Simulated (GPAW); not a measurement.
**N K ELNES/XANES of HfBrN (Pmmn) from DFT**

What does one-electron theory with a core hole give for the N K edge of HfBrN (Pmmn)?

Method: X-ray absorption from dipole matrix elements to empty bands, plane-wave PAW LDA, without spin-orbit coupling, in GPAW 26.7.0.

**1. The starting structure**

Symmetry: Pmmn, No. 59, orthorhombic system. Conventional cell: a = 3.561 Å, b = 4.117 Å, c = 8.644 Å, α = 90.00°, β = 90.00°, γ = 90.00°. Nearest to Hf lie 4 N at 2.12 to 2.16 Å and 2 Br at 2.73 Å. Nearest to Br lie 2 Hf at 2.73 Å. Nearest to N lie 4 Hf at 2.12 to 2.16 Å. Farther neighbours and most contacts between anions are not listed.

Structure file:

```cif
data_structure
_symmetry_space_group_name_H-M 'P 1'
_symmetry_Int_Tables_number 1
_cell_length_a 3.5609
_cell_length_b 4.1165
_cell_length_c 8.6440
_cell_angle_alpha 90.000
_cell_angle_beta 90.000
_cell_angle_gamma 90.000
_cell_volume 126.71
loop_
_atom_site_label
_atom_site_type_symbol
_atom_site_fract_x
_atom_site_fract_y
_atom_site_fract_z
_atom_site_occupancy
Hf1 Hf 0.50000 0.00000 0.90000 1
Hf2 Hf 0.00000 0.50000 0.10000 1
Br3 Br 0.00000 0.00000 0.66070 1
Br4 Br 0.50000 0.50000 0.33930 1
N5 N 0.00000 0.00000 0.04100 1
N6 N 0.50000 0.50000 0.95900 1
```

**2. Ground state of the crystal**

The ground state comes first: it tells whether the system has a gap, which decides how the excited electron is treated.

Contents of scf.py:

```python
import numpy as np
from ase import Atoms
from ase.parallel import parprint, paropen
from gpaw import GPAW, PW, FermiDirac, Mixer, MixerDif, setup_paths
from gpaw.test import gen
setup_paths.insert(0, '.')
gen('N', name='nch1s', xcname='LDA', corehole=(1, 0, 0), write_xml=True)
from gpaw.mpi import world
world.barrier()

atoms = Atoms('Hf2Br2N2',
    cell=[[3.5609, 0, 0],
     [0, 4.1165, 0],
     [0, 0, 8.644]],
    scaled_positions=[[0.5, 0, 0.9],
     [0, 0.5, 0.1],
     [0, 0, 0.6607],
     [0.5, 0.5, 0.3393],
     [0, 0, 0.041],
     [0.5, 0.5, 0.959]],
    pbc=True)
atoms.calc = calc = GPAW(legacy_gpaw=True, mode=PW(500, force_complex_dtype=True), xc='LDA', setups={4: 'nch1s'},
    kpts={'size': (7, 6, 3), 'gamma': True}, occupations=FermiDirac(0.05),
    charge=0, mixer=Mixer(0.1, 5, 50), maxiter=150,
    convergence={'density': 0.0001, 'eigenstates': 1e-6}, txt='scf.txt')
energy = atoms.get_potential_energy() + calc.get_reference_energy()
ef = calc.get_fermi_level()
out = dict(energy=energy, fermi=ef, forces=atoms.get_forces().tolist())
parprint(f'all-electron energy {energy:.4f} eV, Fermi level {ef:.4f} eV')
ev = np.array([[calc.get_eigenvalues(k, s) for k in range(len(calc.get_ibz_k_points()))] for s in range(calc.get_number_of_spins())])
out['homo'], out['lumo'], out['counts'] = ev[ev < ef].max(), ev[ev > ef].min(), sorted(set((ev < ef).sum((0, 2)).tolist()))
out['filled'] = (ev[:, 0] < ef).sum(1).tolist()
import json
with paropen('out.json', 'w') as f:
    json.dump(out, f)
```

Started as:

```console
$ OMP_NUM_THREADS=1 mpirun -n 4 gpaw python scf.py
```

Numbers of over 12 decimals in the logs are rounded to 6 here.

The log of the run:

```text
Input parameters:
  convergence: {density: 0.0001,
                eigenstates: 1e-06}
  kpts: {gamma: True,
         size: (7, 6, 3)}
  maxiter: 150
  mixer: {backend: pulay,
          beta: 0.1,
          method: separate,
          nmaxold: 5,
          weight: 50}
  mode: {ecut: 500.0,
         force_complex_dtype: True,
         name: pw}
  occupations: {fixmagmom: False,
                name: fermi-dirac,
                width: 0.05}
  setups: {4: nch1s}

Initialize ...

[... PAW data sets ...]

Reference energy: -963849.494640  # eV

Spin-paired calculation

[... convergence settings ...]
Symmetries present (total): 4
  [... symmetry matrices ...]

126 k-points: 7 x 6 x 3 Monkhorst-Pack grid + [0.000000,1/12,0.000000]
32 k-points in the irreducible part of the Brillouin zone
       k-points in crystal coordinates                weights
   0:     0.00000000    0.00000000    0.00000000          1/126
   1:     0.00000000    0.00000000    0.33333333          2/126
   2:     0.00000000    0.16666667    0.00000000          2/126
   3:     0.00000000    0.16666667    0.33333333          4/126
   4:     0.00000000    0.33333333    0.00000000          2/126
   5:     0.00000000    0.33333333    0.33333333          4/126
   6:     0.00000000    0.50000000    0.00000000          1/126
   7:     0.00000000    0.50000000    0.33333333          2/126
   8:     0.14285714    0.00000000    0.00000000          2/126
   9:     0.14285714    0.00000000    0.33333333          4/126
          ...
  31:     0.42857143    0.50000000    0.33333333          4/126

Wave functions: Plane wave expansion
  Cutoff energy: 500.000 eV
  Number of coefficients (min, max): 3184, 3233
  Pulay-stress correction: 0.000000 eV/Ang^3 (de/decut=0.000000)
  Using FFTW library
  Wavefunction extrapolation:
    Improved wavefunction reuse through dual PAW basis

Occupation numbers: Fermi-Dirac:
  width: 0.0500  # eV

Eigensolver
   Davidson(niter=2)

Densities:
  Coarse grid: 20*24*45 grid
  Fine grid: 40*48*90 grid
  Total Charge: 0.000000

Density mixing:
  Method: separate
  Backend: pulay
  Linear mixing parameter: 0.1
  old densities: 5
  Width of damping distribution: 1.1
  Damping of long wavelength oscillations: 50

[... Hamiltonian set-up ...]
Number of atoms: 6
Number of atomic orbitals: 42
Number of bands in calculation: 33
Number of valence electrons: 48
Bands to converge: occupied

... initialized

Initializing position-dependent things.

Density initialized from atomic densities
Creating initial wave functions:
  33 bands from LCAO basis set

Positions:
   0 Hf     1.780450    0.000000    7.779600    ( 0.0000,  0.0000,  0.0000)
   1 Hf     0.000000    2.058250    0.864400    ( 0.0000,  0.0000,  0.0000)
   2 Br     0.000000    0.000000    5.711091    ( 0.0000,  0.0000,  0.0000)
   3 Br     1.780450    2.058250    2.932909    ( 0.0000,  0.0000,  0.0000)
   4 N      0.000000    0.000000    0.354404    ( 0.0000,  0.0000,  0.0000)
   5 N      1.780450    2.058250    8.289596    ( 0.0000,  0.0000,  0.0000)

Unit cell:
           periodic     x           y           z      points  spacing
  1. axis:    yes    3.560900    0.000000    0.000000    20     0.1780
  2. axis:    yes    0.000000    4.116500    0.000000    24     0.1715
  3. axis:    yes    0.000000    0.000000    8.644000    45     0.1921

  Lengths:   3.560900   4.116500   8.644000
  Angles:   90.000000  90.000000  90.000000

Effective grid spacing dv^(1/3) = 0.1804

iter:   1   -54.492226
iter:   2   -51.110430   -0.62  -0.94
iter:   3   -48.496900   -0.03  -1.04
iter:   4   -48.746240   -1.51  -1.41
iter:   5   -48.546405   -2.01  -1.40
iter:   6   -48.638794   -0.74  -1.61
iter:   7   -48.412225   -1.70  -1.78
iter:   8   -48.426014   -2.49  -2.37
iter:   9   -48.410771c  -3.01  -2.35
iter:  10   -48.410141c  -2.77  -2.77
iter:  11   -48.409499c  -4.40  -2.94
iter:  12   -48.409542c  -4.77  -3.30
iter:  13   -48.409562c  -4.14  -3.37
iter:  14   -48.409480c  -5.70  -3.49
iter:  15   -48.409470c  -5.93  -3.88
iter:  16   -48.409468c  -6.01c -4.12c

Converged after 16 iterations.

Dipole moment: (-0.000000, -0.000000, 0.000012) |e|*Ang

Energy contributions relative to reference atoms: (reference = -963849.494640)

Kinetic:        +30.889240
Potential:      -35.769534
External:        +0.000000
XC:             -42.712445
Entropy (-ST):   -0.000000
Local:           -0.816730
SIC:             +0.000000
--------------------------
Free energy:    -48.409468
Extrapolated:   -48.409468

Showing only first 2 kpts
 Kpt  Band  Eigenvalues  Occupancy
  0    22      3.56620    2.00000
  0    23      4.19247    2.00000
  0    24      6.11153    0.00000
  0    25      7.01635    0.00000

  1    22      3.45399    2.00000
  1    23      4.18428    2.00000
  1    24      6.11170    0.00000
  1    25      6.96099    0.00000

Fermi level: 5.14734

Gap: 1.919 eV
Transition (v -> c):
  (s=0, k=0, n=23, [0.00, 0.00, 0.00]) -> (s=0, k=0, n=24, [0.00, 0.00, 0.00])
No difference between direct/indirect transitions

Forces in eV/Ang:
  0 Hf    0.00000    0.00000    0.49584
  1 Hf    0.00000    0.00000   -0.49580
  2 Br    0.00000    0.00000    0.31622
  3 Br    0.00000    0.00000   -0.31619
  4 N     0.00000    0.00000   -0.56989
  5 N     0.00000    0.00000    0.56989
Scalar-relativistic atomic LDA calculation for N (Nitrogen, Z=7)
Core hole in 1s state (1s occupation: 2.0)
300 radial gridpoints.
|------------------------------------------------|
|------------------------------------------------|
[... the atom generator's iteration count ...]

Energy contributions:
-------------------------
Kinetic:      +53.816217
XC:            -6.142385
Potential:   -101.727472
-------------------------
Total:        -54.053639

state      eigenvalue         ekin         rmax
-----------------------------------------------
1s^2.0 :   -14.019608    21.782698        0.149
2s^2.0 :    -0.676924     2.368146        1.016
2p^3.0 :    -0.265967     1.838177        0.965
-----------------------------------------------
(units: Bohr and Hartree)

Generating PAW setup
Kinetic energy of the core from tauc = 43.592016
Cutoffs:
rc(s)=1.140
rc(p)=1.000
rc(d)=1.090
rc(vbar)=1.120
rc(comp)=1.090
rc(nct)=1.140

Kinetic energy of the core states: 43.565395
Charge: 0.0
Core electrons: 2.0
Valence electrons: 5.0
Pseudo-core charge: 0.013034
Shape function alpha=8.417
Pseudo-electron charge 5.012684
state    eigenvalue         norm
--------------------------------
2s(2) :    -0.676924     1.071713
*s    :     0.323076
2p(3) :    -0.265967     0.952074
*p    :     0.734033
*d    :     0.000000
--------------------------------

Diagonalizing with gridspacing h=0.050

state   all-electron     PAW
-------------------------------
2s:      -0.676924    -0.677975
2p:      -0.265967    -0.268121
*d:                    0.048644
*f:                    0.076426
-------------------------------
all-electron energy -963897.9041 eV, Fermi level 5.1473 eV
```

The job ended after 12 s (4 MPI ranks of Intel Xeon 6975P-C (Granite Rapids), shared host; peak memory 0.23 GiB; 46 s of CPU time).

The mesh shows a gap of 1.92 eV, so the hole is first treated in a charged cell, without the excited electron.

**3. Spectrum without a core hole, N atom 5**

Without a hole the spectrum is the empty density of states of the right symmetry on the absorber, weighted by matrix elements. It needs only the small cell and serves as the baseline. The data set with a hole of occupation 0 only carries the core orbital.

The absorber has 2 Hf at 2.12 Å and 2 Hf at 2.16 Å (4-fold, site symmetry mm2).

Contents of xas.py:

```python
import numpy as np
from ase import Atoms
from ase.parallel import parprint, paropen
from gpaw import GPAW, PW, FermiDirac, Mixer, MixerDif, setup_paths
from gpaw.test import gen
setup_paths.insert(0, '.')
gen('N', name='nch1s', xcname='LDA', corehole=(1, 0, 0), write_xml=True)
from gpaw.mpi import world
world.barrier()

atoms = Atoms('Hf2Br2N2',
    cell=[[3.5609, 0, 0],
     [0, 4.1165, 0],
     [0, 0, 8.644]],
    scaled_positions=[[0.5, 0, 0.9],
     [0, 0.5, 0.1],
     [0, 0, 0.6607],
     [0.5, 0.5, 0.3393],
     [0, 0, 0.041],
     [0.5, 0.5, 0.959]],
    pbc=True)
atoms.calc = calc = GPAW(legacy_gpaw=True, mode=PW(500, force_complex_dtype=True), xc='LDA', setups={4: 'nch1s'},
    kpts={'size': (7, 6, 3), 'gamma': True}, occupations=FermiDirac(0.02),
    charge=0, mixer=Mixer(0.1, 5, 50), maxiter=150,
    convergence={'density': 0.0001, 'eigenstates': 1e-6}, txt='scf.txt')
energy = atoms.get_potential_energy() + calc.get_reference_energy()
ef = calc.get_fermi_level()
out = dict(energy=energy, fermi=ef, forces=atoms.get_forces().tolist())
parprint(f'all-electron energy {energy:.4f} eV, Fermi level {ef:.4f} eV')
ev = np.array([[calc.get_eigenvalues(k, s) for k in range(len(calc.get_ibz_k_points()))] for s in range(calc.get_number_of_spins())])
out['homo'], out['lumo'], out['counts'] = ev[ev < ef].max(), ev[ev > ef].min(), sorted(set((ev < ef).sum((0, 2)).tolist()))
out['filled'] = (ev[:, 0] < ef).sum(1).tolist()

from ase.units import Ha
from gpaw.xas import dipole_matrix_elements
nb = int(calc.get_number_of_electrons() / 2) + 88
top, nb = nb, nb + 8 + nb // 12
nscf = calc.fixed_density(kpts={'size': (6, 5, 3), 'gamma': True}, nbands=nb,
    convergence={'bands': top, 'eigenstates': 5e-3}, maxiter=60, txt='nscf.txt')
cell = atoms.cell.array
ops = [cell.T @ U.T @ np.linalg.inv(cell.T) for U in nscf.wfs.kd.symmetry.op_scc]
filled = [24]  # bands filled in the ground state, by spin
E = np.arange(-25, 34, 0.1)
fwhm = np.interp(E, [4, 25], [0.9, 3.5])
Y, X, zero, highest = 0, 0, 1e9, 1e9
for spin in range(nscf.get_number_of_spins()):
    wfs = nscf.wfs
    mine = wfs.bd.get_slice()  # this rank's bands
    A = dipole_matrix_elements(wfs.setups[4])
    eps = np.zeros((wfs.kd.nibzkpts, nb))
    d = np.zeros((3, A.shape[1], wfs.kd.nibzkpts, nb), complex)
    for kpt in wfs.kpt_u:
        if kpt.s == spin and 4 in kpt.P_ani:
            eps[kpt.k, mine] = kpt.eps_n * Ha
            d[:, :, kpt.k, mine] = (kpt.weight * wfs.nspins / 2) ** 0.5 * np.inner(A, kpt.P_ani[4])
    world.sum(eps)
    world.sum(d)
    T = np.einsum('amkn,bmkn->abkn', d, d.conj()).real
    T = sum(np.einsum('ai,ijkn,bj->abkn', R, T, R) for R in ops) / len(ops)
    empty = np.ones_like(eps, bool) & (np.arange(nb) >= filled[spin])
    zero, highest = min(zero, eps[empty].min()), min(highest, eps[:, top - 1].min())
    lines = [(eps, T, empty)] if spin == 0 else lines + [(eps, T, empty)]
for eps, T, empty in lines:
    f = np.einsum('aakn->akn', T).reshape(3, -1)
    x = eps.ravel() - zero
    w = np.interp(x, E, fwhm) / 2.35482
    g = np.exp(-0.5 * ((E[:, None] - x) / w) ** 2) / (w * (2 * np.pi) ** 0.5)
    Y = Y + (f * empty.ravel()) @ g.T
    X = X + (f * ~empty.ravel()) @ g.T
out.update(E=E.round(2).tolist(), xas=Y.tolist(), xes=X.tolist(), zero=zero, valid=highest - zero, nk=len(eps), nb=nb)
for i in range(0, len(E), 10):
    parprint(f'{E[i]:7.2f}', *(f'{v:10.3e}' for v in Y[:, i]))
import json
with paropen('out.json', 'w') as f:
    json.dump(out, f)
```

Started as:

```console
$ OMP_NUM_THREADS=1 mpirun -n 4 gpaw python xas.py
```

The log of the run:

```text
Input parameters:
  convergence: {density: 0.0001,
                eigenstates: 1e-06}
  kpts: {gamma: True,
         size: (7, 6, 3)}
  maxiter: 150
  mixer: {backend: pulay,
          beta: 0.1,
          method: separate,
          nmaxold: 5,
          weight: 50}
  mode: {ecut: 500.0,
         force_complex_dtype: True,
         name: pw}
  occupations: {fixmagmom: False,
                name: fermi-dirac,
[...]
*p    :     0.734033
*d    :     0.000000
--------------------------------

Diagonalizing with gridspacing h=0.050

state   all-electron     PAW
-------------------------------
2s:      -0.676924    -0.677975
2p:      -0.265967    -0.268121
*d:                    0.048644
*f:                    0.076426
-------------------------------
all-electron energy -963897.9041 eV, Fermi level 5.3490 eV
[...]
32.00  8.103e-05  9.816e-05  9.612e-05
  33.00  8.493e-05  9.996e-05  9.682e-05
[key lines of the parts left out:]
Converged after 16 iterations.
Dipole moment: (-0.000000, -0.000000, 0.000012) |e|*Ang
Free energy:    -48.409468
Fermi level: 5.34902
```

It took 26 s on 4 MPI ranks; peak memory 0.34 GiB; 1.7 min of CPU time.

The N K spectrum, N atom 5, no core hole (energy from the lowest empty level; intensity scaled to a mean of 1 over the first 20 eV; polarised curves are means over the symmetry-equivalent atoms):

```tsv
E (eV)	isotropic	ε ∥ x	ε ∥ y	ε ∥ z
-2.0	0.00	0.00	0.00	0.00
-1.4	0.00	0.00	0.00	0.00
-0.8	0.00	0.00	0.00	0.00
-0.2	0.02	0.01	0.04	0.01
0.4	0.33	0.24	0.51	0.25
1.0	1.28	0.90	1.42	1.52
1.6	1.61	1.05	1.45	2.34
2.2	1.20	0.73	1.23	1.63
2.8	0.84	0.76	0.96	0.80
3.4	0.50	0.62	0.38	0.49
4.0	0.64	1.00	0.08	0.85
4.6	1.41	2.66	0.09	1.48
5.2	1.85	3.40	0.16	2.00
5.8	1.45	1.96	0.24	2.15
6.4	1.08	1.03	0.41	1.80
7.0	1.05	0.81	0.85	1.51
7.6	1.34	0.90	1.63	1.49
8.2	1.49	0.90	2.22	1.34
8.8	1.36	0.72	2.28	1.08
9.4	1.23	0.60	2.16	0.92
10.0	1.11	0.62	1.91	0.79
10.6	0.97	0.75	1.52	0.63
11.2	0.91	1.00	1.21	0.51
11.8	0.95	1.29	1.10	0.47
12.4	1.02	1.47	1.10	0.49
13.0	1.04	1.44	1.12	0.55
13.6	1.01	1.28	1.12	0.62
14.2	0.96	1.08	1.12	0.67
14.8	0.87	0.88	1.07	0.67
15.4	0.77	0.70	0.96	0.65
16.0	0.70	0.59	0.87	0.65
16.6	0.70	0.57	0.82	0.70
17.2	0.71	0.60	0.77	0.76
17.8	0.72	0.64	0.71	0.80
18.4	0.70	0.67	0.64	0.79
19.0	0.67	0.67	0.58	0.76
19.6	0.65	0.66	0.55	0.73
20.2	0.63	0.64	0.54	0.70
20.8	0.62	0.63	0.53	0.68
21.4	0.60	0.62	0.51	0.68
22.0	0.58	0.60	0.48	0.67
22.6	0.55	0.57	0.44	0.65
23.2	0.52	0.53	0.40	0.63
23.8	0.49	0.50	0.37	0.60
24.4	0.48	0.50	0.35	0.59
25.0	0.49	0.51	0.35	0.61
25.6	0.51	0.54	0.35	0.64
26.2	0.53	0.56	0.36	0.68
26.8	0.55	0.57	0.38	0.71
27.4	0.56	0.57	0.39	0.71
28.0	0.55	0.55	0.41	0.70
28.6	0.54	0.53	0.43	0.67
29.2	0.53	0.51	0.45	0.64
29.8	0.53	0.49	0.48	0.62
30.4	0.53	0.48	0.51	0.60
31.0	0.54	0.48	0.55	0.59
31.6	0.55	0.48	0.58	0.58
```

Main maxima below 24 eV (height): 1.5 eV (1.64), 5.1 eV (1.85), 8.2 eV (1.49) and 12.8 eV (1.04). A K edge sees empty p states; the first features are N p mixed into the empty d states of the Hf neighbours, and the broad ones above probably into the cations' higher empty bands.

The same matrix elements for filled bands give the N K emission of N atom 5 (ground-state approximation; energy from the lowest empty level, largest value 1):

```tsv
E (eV)	emission
-24.00	0.00
-23.25	0.00
-22.50	0.00
-21.75	0.00
-21.00	0.00
-20.25	0.00
-19.50	0.00
-18.75	0.00
-18.00	0.00
-17.25	0.00
-16.50	0.00
-15.75	0.00
-15.00	0.00
-14.25	0.00
-13.50	0.00
-12.75	0.00
-12.00	0.00
-11.25	0.00
-10.50	0.00
-9.75	0.00
-9.00	0.00
-8.25	0.00
-7.50	0.11
-6.75	0.37
-6.00	0.63
-5.25	0.94
-4.50	0.55
-3.75	0.69
-3.00	0.77
-2.25	0.27
-1.50	0.02
-0.75	0.00
0.00	0.00
0.75	0.00
1.50	0.00
2.25	0.00
3.00	0.00
```

Emission maxima: -5.4 eV (1.00) and -3.2 eV (0.81).

**4. Supercell without a hole, the energy reference**

The photon energy needs a difference of total energies, so the cell and mesh of the coming hole run are first run without a hole.

scf.py, as its differences from that of step 2:

```diff
@@ -10,15 +10,21 @@
 
-atoms = Atoms('Hf2Br2N2',
-    cell=[[3.5609, 0, 0],
-     [0, 4.1165, 0],
-     [0, 0, 8.644]],
-    scaled_positions=[[0.5, 0, 0.9],
-     [0, 0.5, 0.1],
-     [0, 0, 0.6607],
-     [0.5, 0.5, 0.3393],
-     [0, 0, 0.041],
-     [0.5, 0.5, 0.959]],
+atoms = Atoms('Hf4Br4N4',
+    cell=[[-3.5609, 4.1165, 0],
+     [-3.5609, -4.1165, 0],
+     [3.5609, 0, 8.644]],
+    scaled_positions=[[0.2, 0.2, 0.9],
+     [0.7, 0.7, 0.9],
+     [0.3, 0.8, 0.1],
+     [0.8, 0.3, 0.1],
+     [0.33035, 0.33035, 0.6607],
+     [0.83035, 0.83035, 0.6607],
+     [0.16965, 0.66965, 0.3393],
+     [0.66965, 0.16965, 0.3393],
+     [0.0205, 0.0205, 0.041],
+     [0.5205, 0.5205, 0.041],
+     [0.4795, 0.9795, 0.959],
+     [0.9795, 0.4795, 0.959]],
     pbc=True)
-atoms.calc = calc = GPAW(legacy_gpaw=True, mode=PW(500, force_complex_dtype=True), xc='LDA', setups={4: 'nch1s'},
-    kpts={'size': (7, 6, 3), 'gamma': True}, occupations=FermiDirac(0.05),
+atoms.calc = calc = GPAW(legacy_gpaw=True, mode=PW(500, force_complex_dtype=True), xc='LDA', setups={8: 'nch1s'},
+    kpts={'size': (3, 3, 3), 'gamma': True}, occupations=FermiDirac(0.02),
     charge=0, mixer=Mixer(0.1, 5, 50), maxiter=150,
```

Started as:

```console
$ OMP_NUM_THREADS=1 mpirun -n 4 gpaw python scf.py
```

The log of the run:

```text
Input parameters:
  convergence: {density: 0.0001,
                eigenstates: 1e-06}
  kpts: {gamma: True,
         size: (3, 3, 3)}
  maxiter: 150
  mixer: {backend: pulay,
          beta: 0.1,
          method: separate,
          nmaxold: 5,
          weight: 50}
  mode: {ecut: 500.0,
         force_complex_dtype: True,
         name: pw}
  occupations: {fixmagmom: False,
                name: fermi-dirac,
[...]
warnings.warn('Using symmetrized grid: ({},{},{}).\n'.format(*N_c))
<dir> UserWarning: Using symmetrized grid: (49,49,49).

  warnings.warn('Using symmetrized grid: ({},{},{}).\n'.format(*N_c))
<dir> UserWarning: Initial realspace grid (30,30,49) inconsistent with symmetries.
  warnings.warn(
<dir> UserWarning: Using symmetrized grid: (49,49,49).

  warnings.warn('Using symmetrized grid: ({},{},{}).\n'.format(*N_c))
all-electron energy -1927795.7809 eV, Fermi level 5.6685 eV
[key lines of the parts left out:]
Converged after 18 iterations.
Dipole moment: (-0.000002, -0.000000, 0.000003) |e|*Ang
Free energy:    -96.791617
Fermi level: 5.66853
```

It took 30 s on 4 MPI ranks; peak memory 0.41 GiB.

Reference energy: -1927795.781 eV with the cores included.

[end of part 1 of 2]

[Banner, clock and machine lines of the logs are left out without a mark of their own.]

[Logs are printed without paths, hosts, clocks, repeated set-up lines and the standing remarks that a program may print on its own settings, such as how far it seeks lower states.]

[Hosts, paths, dates, database ids (printed as entryN), source tags and the programs' standing remarks are cut or masked in the printed files.]

[Lists of maxima count a maximum above −3 eV only where it reaches 4 % of the highest in the window and stands out from its surroundings by 2 % of it (1.5 % where it reaches 55 %); shoulders and weaker maxima are passed over, and of the rest the first, up to two pre-edge ones and the few strongest are named.]
